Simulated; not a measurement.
# The substitutional impurity N_O in Ba3V2O8 (R-3m) at charge −1, part 2 of 2

Wanted: the geometry of N_O at charge −1 in Ba3V2O8 (R-3m), and the states that it brings. We take a cell of 52 host atoms with 1 O taken out and 1 N put in.

Plane-wave PAW DFT, PBEsol; relaxation and single points of a defect supercell at fixed charge in a uniform background.

So far. Step 3 (Single point on the relaxed structure): Under PBEsol at the first k-point of a 2×2×2 shifted mesh, the highest filled state is spread over 3 of 52 atoms, and the lowest empty one, 2.66 eV above it, is spread over 13 of 52 atoms.

## Step 4: A variation

The first relaxation is repeated from another random start, with a change in its input.

File qm1.try1/input.yaml:

```yaml
crystal:
  lattice:
    - [-5.73636774, 9.93568037, 0.0]
    - [-11.47273548, 0.0, 0.0]
    - [-2.86818387, 1.65594673, 7.05283613]
  atoms:
    - { symbol: Ba, position: [0.39751789, 0.39751789, 0.61489268] }
    - { symbol: Ba, position: [0.10248211, 0.10248211, 0.38510732] }
    - { symbol: Ba, position: [0.0, 0.0, 0.0] }
    - { symbol: V, position: [0.20357983, 0.20357983, 0.77852102] }
    - { symbol: V, position: [0.29642017, 0.29642017, 0.22147898] }
    - { symbol: O, position: [0.16346108, 0.16346108, 0.01923353] }
    - { symbol: O, position: [0.33653892, 0.33653892, 0.98076647] }
    - { symbol: O, position: [0.13603319, 0.37974176, 0.6963837] }
    - { symbol: O, position: [0.37974176, 0.13603319, 0.6963837] }
    - { symbol: O, position: [0.13603319, 0.13603319, 0.6963837] }
    - { symbol: O, position: [0.36396681, 0.12025824, 0.3036163] }
    - { symbol: O, position: [0.36396681, 0.36396681, 0.3036163] }
    - { symbol: O, position: [0.12025824, 0.36396681, 0.3036163] }
    - { symbol: Ba, position: [0.39751789, 0.89751789, 0.61489268] }
    - { symbol: Ba, position: [0.10248211, 0.60248211, 0.38510732] }
    - { symbol: Ba, position: [0.0, 0.5, 0.0] }
    - { symbol: V, position: [0.20357983, 0.70357983, 0.77852102] }
    - { symbol: V, position: [0.29642017, 0.79642017, 0.22147898] }
    - { symbol: O, position: [0.16346108, 0.66346108, 0.01923353] }
    - { symbol: O, position: [0.33653892, 0.83653892, 0.98076647] }
    - { symbol: O, position: [0.13603319, 0.87974176, 0.6963837] }
    - { symbol: "N", position: [0.37974176, 0.63603319, 0.6963837] }
    - { symbol: O, position: [0.13603319, 0.63603319, 0.6963837] }
    - { symbol: O, position: [0.36396681, 0.62025824, 0.3036163] }
    - { symbol: O, position: [0.36396681, 0.86396681, 0.3036163] }
    - { symbol: O, position: [0.12025824, 0.86396681, 0.3036163] }
    - { symbol: Ba, position: [0.89751789, 0.39751789, 0.61489268] }
    - { symbol: Ba, position: [0.60248211, 0.10248211, 0.38510732] }
    - { symbol: Ba, position: [0.5, 0.0, 0.0] }
    - { symbol: V, position: [0.70357983, 0.20357983, 0.77852102] }
    - { symbol: V, position: [0.79642017, 0.29642017, 0.22147898] }
    - { symbol: O, position: [0.66346108, 0.16346108, 0.01923353] }
    - { symbol: O, position: [0.83653892, 0.33653892, 0.98076647] }
    - { symbol: O, position: [0.63603319, 0.37974176, 0.6963837] }
    - { symbol: O, position: [0.87974176, 0.13603319, 0.6963837] }
    - { symbol: O, position: [0.63603319, 0.13603319, 0.6963837] }
    - { symbol: O, position: [0.86396681, 0.12025824, 0.3036163] }
    - { symbol: O, position: [0.86396681, 0.36396681, 0.3036163] }
    - { symbol: O, position: [0.62025824, 0.36396681, 0.3036163] }
    - { symbol: Ba, position: [0.89751789, 0.89751789, 0.61489268] }
    - { symbol: Ba, position: [0.60248211, 0.60248211, 0.38510732] }
    - { symbol: Ba, position: [0.5, 0.5, 0.0] }
    - { symbol: V, position: [0.70357983, 0.70357983, 0.77852102] }
    - { symbol: V, position: [0.79642017, 0.79642017, 0.22147898] }
    - { symbol: O, position: [0.66346108, 0.66346108, 0.01923353] }
    - { symbol: O, position: [0.83653892, 0.83653892, 0.98076647] }
    - { symbol: O, position: [0.63603319, 0.87974176, 0.6963837] }
    - { symbol: O, position: [0.87974176, 0.63603319, 0.6963837] }
    - { symbol: O, position: [0.63603319, 0.63603319, 0.6963837] }
    - { symbol: O, position: [0.86396681, 0.62025824, 0.3036163] }
    - { symbol: O, position: [0.86396681, 0.86396681, 0.3036163] }
    - { symbol: O, position: [0.62025824, 0.86396681, 0.3036163] }
  host:
    repeats: [2, 2, 1]
    atoms:
      - { symbol: Ba, position: [0.79503577, 0.79503577, 0.61489268] }
      - { symbol: Ba, position: [0.20496423, 0.20496423, 0.38510732] }
      # ... 11 more atoms of the perfect host
total_charge: -1
basis:
  ecutwfc: 420
  xc_grid: 2
hamiltonian:
  xc: pbesol
kpoints:
  mp_grid: { grid: [1, 1, 1] }
scf:
  occupations: { method: fixed }
  max_iter: 100
output:
  forces: true
  charged_corrections:
    epsilon: [4.01, 4.01, 4.07]
    static_epsilon: [36.75, 36.75, 11.05]
    defect_position: [0.378549, 0.636607, 0.696472]
relax:
  f_tol: 0.03
  max_steps: 40
  random_displacement: { seed: 410, amplitude: 0.1 }
```

Run with:

```console
$ dft run input.yaml --threads 4 --pin off --max-ram 6594MiB --backend cpu --events-out ev --progress --plain --runs-dir out
```

It took 56 s on 4 threads of Arm Neoverse V1, shared host; peak memory 1 GiB.

The change under test: another random start. Keys that steer the run, such as step limits, occupations and the start, can differ too, as the input shows.

Step by step:

```csv
step,energy less that of the first step (eV),largest force component (eV/Å)
1,0.0000,5.8765
2,-3.7696,2.6269
3,-4.9193,0.2114
4,-4.8009,0.4238
5,-4.9421,0.1394
6,-4.9431,0.0587
7,-4.9398,0.0517
8,-4.9442,0.0381
9,-4.9433,0.0633
10,-4.9472,0.0171
```

Relaxation steps 4, 7, 9 were tried and not accepted.

The atoms that moved most (Å, from the sites as typed, ahead of the random displacement, the mean shift of all atoms taken out):

```csv
atom,dx,dy,dz,length
Ba42,0.027,-0.169,-0.040,0.176
Ba14,0.101,-0.048,0.002,0.112
O19,0.013,0.093,0.030,0.098
Ba1,-0.062,-0.057,0.007,0.084
N22,0.023,-0.046,-0.063,0.081
O23,0.076,-0.012,0.007,0.077
O33,-0.050,0.058,-0.004,0.077
O32,0.072,-0.016,0.014,0.075
```

With the change (another random start) the relaxation ends 0.000 eV below the first, level with it.

From the caveats of place-levels on the PBEsol run of this state at a 2×2×2 shifted mesh, each cut to its opening words:

- charge −1: how wide its charge is, is not read beside other atoms or cores, and a band state would take no correction
- charge −1: its displacements don't fall off away from the defect: farther atoms stand 0.029 Å off the host's places

The relaxation ends 95 meV an atom lower than the displaced start, with a largest force component of 0.017 eV/Å.

## Step 5: Results

- charge: −1
- total moment: none, the run has no spin polarisation
- energy gained in the first finished relaxation of this state as set up: 2.34 eV, from the randomly displaced start
- largest displacement from the ideal sites: 0.17 Å
- neighbours of N22: V 1.69, Ba 2.68, Ba 2.75, O 2.79, O 2.80, O 2.80, Ba 2.83, Ba 2.84 Å
- correction by place-levels, image charge and alignment (PBEsol): 0.11 eV
- move of N22 off its site: 0.08 Å
- highest filled state at the first k-point: spread over 3 of 52 atoms
- lowest empty state at the first k-point: 2.66 eV above it, spread over 13 of 52 atoms

**Reading.** At charge −1 the cell relaxes by 2.34 eV from its start (a figure that depends in part on that start) in its first finished relaxation; after the last one (PBEsol) atoms stand up to 0.17 Å from the ideal sites; at the first k-point the highest filled state is spread over 3 of 52 atoms and the lowest empty one lies 2.66 eV above it. place-levels (PBEsol) holds charge −1 at 0 μB, and puts (0/−1) at 1.19 eV above the valence top, with a gap of 3.75 eV. The energy fell by 2.342 eV from the randomly displaced start; against the sites as typed, Ba42 ends farthest off, by 0.17 Å, once the mean shift is taken out. With the change (another random start) the relaxation ends 0.000 eV below the first, level with it. What this leaves open: the images are only 7.8 Å apart; PBEsol makes the gap too small and tends to spread out bound carriers; spin–orbit coupling, which can matter with heavy atoms, is left out; force components of up to 0.11 eV/Å remain in a run at the final settings.

[Logs are printed without paths, hosts, clocks, repeated set-up lines and the standing remarks that a program may print on its own settings, such as how far it seeks lower states.]

[Hosts, paths, dates, database ids (printed as entryN), source tags and the programs' standing remarks are cut or masked in the printed files.]

[A defect's name tells the site on which it was built; relaxed atoms can leave that site.]

[For some hosts the program warned that the k-mesh of the response run may be too coarse for force constants and the static dielectric constant; such warnings are not shown here.]
